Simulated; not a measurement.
# Electronic dielectric constant of cubic CsPbBr₃ under a uniform change of volume: three density rules and the implied polarisability

Pressure and heating change the volume of a crystal, and with it the refractive index. A density rule would give the new index from one known value, without a new band-structure calculation. We test three such rules on cubic CsPbBr₃ under a uniform expansion of about 4 %, and then ask how the polarisability must change to reproduce the calculated result.

## From a dipole to three rules

Let each formula unit, of volume V, carry one dipole of polarisability α. In Gaussian units the polarisation is

P = (α/V) E_loc, with E_loc = E + bP.

Replacing the crystal by identical point dipoles is the first approximation. Solving for P and using ε − 1 = 4πP/E gives

ε − 1 = (4πα/V) / (1 − bα/V).

The second approximation is the choice of b. Lorentz's value for a cubic array, b = 4π/3, leads to

(ε − 1)/(ε + 2) = 4πα/(3V).

With no local-field correction, b = 0, we have the Drude form

ε − 1 = 4πα/V.

The third approximation is to hold α fixed. Then V(ε − 1)/(ε + 2) is constant in the Lorentz-Lorenz rule, and V(ε − 1) in the Drude form. The Gladstone-Dale rule keeps V(n − 1) constant, with n = √ε; it is empirical and does not follow from a choice of b.

For small ε − 1 all three reduce to ε − 1 ∝ 1/V, so ε rises under compression. At larger ε they separate. Differentiation at fixed α gives −dε/d ln V = ε − 1 for the Drude form and (ε − 1)(ε + 2)/3 for Lorentz-Lorenz. The factor (ε + 2)/3 is about 2 here, so the choice of b matters.

## The two volumes

| quantity | symbol | value | unit | origin |
| --- | --- | --- | --- | --- |
| volume per formula unit, reference cell | V_1 | 202.3 | Å³ | from the cell |
| electronic dielectric constant there, mean of the principal values (independent particles, no local fields) | ε_1 | 4.485 | – | computed [1] |
| volume per formula unit, scaled cell | V_2 | 210.4 | Å³ | from the cell |
| computed constant at the second volume, used only to infer the change of polarisability | ε_2 | 4.308 | – | computed [1] |
| least direct gap at the first volume | E(g,1) | 1.89 | eV | computed [1] |
| least direct gap at the second volume | E(g,2) | 2.05 | eV | computed [1] |

[1] Computed: unnamed code, DFT, r2SCAN, plane-wave PAW, default files, scalar-relativistic, independent-particle optical response without local fields.

The starting structure of one or more of the runs came from the Crystallography Open Database. The three rules use only ε₁ and the two volumes; ε₂ is kept for the test and for the inferred polarisability.

## Predictions at the larger volume

The density ratio is

ρ₂/ρ₁ = V₁/V₂ = 202.3 Å³ / 210.4 Å³ = 0.9615.

For Lorentz-Lorenz, the Clausius-Mossotti factor x = (ε − 1)/(ε + 2) scales with the density:

x₁ = (4.485 − 1)/(4.485 + 2) = 0.5374

x₂ = 0.5374 × 0.9615 = 0.5167

ε_LL = (1 + 2x₂)/(1 − x₂) = (1 + 2 × 0.5167)/(1 − 0.5167) = 4.207.

The Drude form gives

ε_D = 1 + (4.485 − 1) × 0.9615 = 4.351,

and Gladstone-Dale gives

ε_GD = [1 + (√4.485 − 1) × 0.9615]² = 4.305.

## The polarisability implied by the calculation

We now drop the assumption of fixed α and solve the Lorentz-Lorenz relation for it at each volume:

α₁ = 3V₁x₁/(4π) = 3 × 202.3 Å³ × 0.5374/(4π) = 25.95 Å³

α₂ = [3V₂/(4π)] (ε₂ − 1)/(ε₂ + 2) = [3 × 210.4 Å³/(4π)] × (4.308 − 1)/(4.308 + 2) = 26.34 Å³.

If α varies as V^Λ, then

Λ = ln(α₂/α₁)/ln(V₂/V₁) = ln(26.34/25.95)/ln(210.4/202.3) = 0.38.

Here Λ = 0 is the fixed dipole, and Λ = 1 would leave ε unchanged, because α/V would then be constant.

This result depends on the Lorentz field, which the calculated ε does not contain: it is a sum over independent transitions without local fields. The matching choice is b = 0, for which α is proportional to V(ε − 1). Since ε_D − 1 is the value that a fixed α would give at V₂,

α₂/α₁ (b = 0) = (ε₂ − 1)/(ε_D − 1) = 3.308/3.351 ≈ 0.99.

This polarisability falls by about 1 %, and its exponent is about −0.3. The same two dielectric constants thus give opposite signs for the change of α.

| quantity | estimate | reference | unit | estimate less reference |
| --- | --- | --- | --- | --- |
| Lorentz-Lorenz, against the calculation at the second volume | 4.207 | 4.308 (a) | – | −0.10 (−2.3 %) |
| Drude form, against the calculation at the second volume | 4.351 | 4.308 (a) | – | +0.043 (+1.0 %) |
| Gladstone-Dale, against the calculation at the second volume | 4.305 | 4.308 (a) | – | −0.0030 (−0.1 %) |

(a) Full calculation, as in [1].

## How much the comparison can decide

The reference is a calculation at the same level as the input ε₁, so only the change with volume is tested. The calculated constant falls by about 0.18. Lorentz-Lorenz predicts a fall of about 0.28, more than half as much again; the Drude form predicts about 0.13, roughly a quarter too little. Gladstone-Dale also predicts about 0.18 and agrees, but V(n − 1) is not a polarisability. Its slope merely lies between the other two, close to where the calculated one falls.

The exponents are sensitive to small errors. An error of 0.01 in ε₂ that is not shared by ε₁ moves Λ by about 0.04 with the Lorentz field and by about 0.08 without it. The 4×4×4 k mesh samples the band-edge region coarsely, and an unshared error of about 0.04 would remove the fall found for b = 0. That sign is therefore less secure than the failure of Lorentz-Lorenz, which would need an error of about 0.10.

Semilocal transition energies lie too low, which raises ε, while the omission of spin-orbit coupling leaves the band gap of a lead halide too wide and acts the other way. Both affect the exponents only so far as their effect on ε changes with volume.

The model also has limits particular to this crystal. Its valence electrons are shared between lead and bromine, and the bromine sites lack cubic symmetry, so a single Lorentz factor is doubtful even for point dipoles. Symmetry fixes all fractional positions in the cubic cell, whereas the real material has soft octahedral tilts and can respond to pressure by tilting. The result describes uniform scaling only.

## What the misses say about CsPbBr₃

The least direct gap widens by 0.16 eV on expansion, from 1.89 to 2.05 eV. This is the known behaviour of lead halide perovskites: the top of the valence band is an antibonding mixture of lead s and bromine p states, and it sinks as the bonds lengthen. Wider transition energies lower the polarisability, in line with the fall found for b = 0.

Penn's picture, ε − 1 ∝ 1/(V E_P²), gives the size of the effect. The fall of about 1 % in V(ε − 1) corresponds to a rise of well under 1 % in the average gap E_P, against more than 8 % in the least gap. We infer that transitions well above the edge, which respond less to volume, dominate ε; changes in transition strength may also contribute and are not separated here.

On this reading, dilution causes about three quarters of the calculated fall in ε, and a slightly less polarisable electron system the rest. The growing polarisability of the Lorentz-Lorenz analysis compensates for a local field that the calculation leaves out, and is no evidence that the electrons become easier to polarise on expansion.

Measured cost of this study's runs, whether or not they are used above (SCF and optical response, r2SCAN, CsPbBr3, 5 atoms, k-mesh 4×4×4, cutoff 500 eV, dense mesh 4×4×4): 2 runs, 27 to 28 s each, on 4 threads of Arm Neoverse V2, shared host.
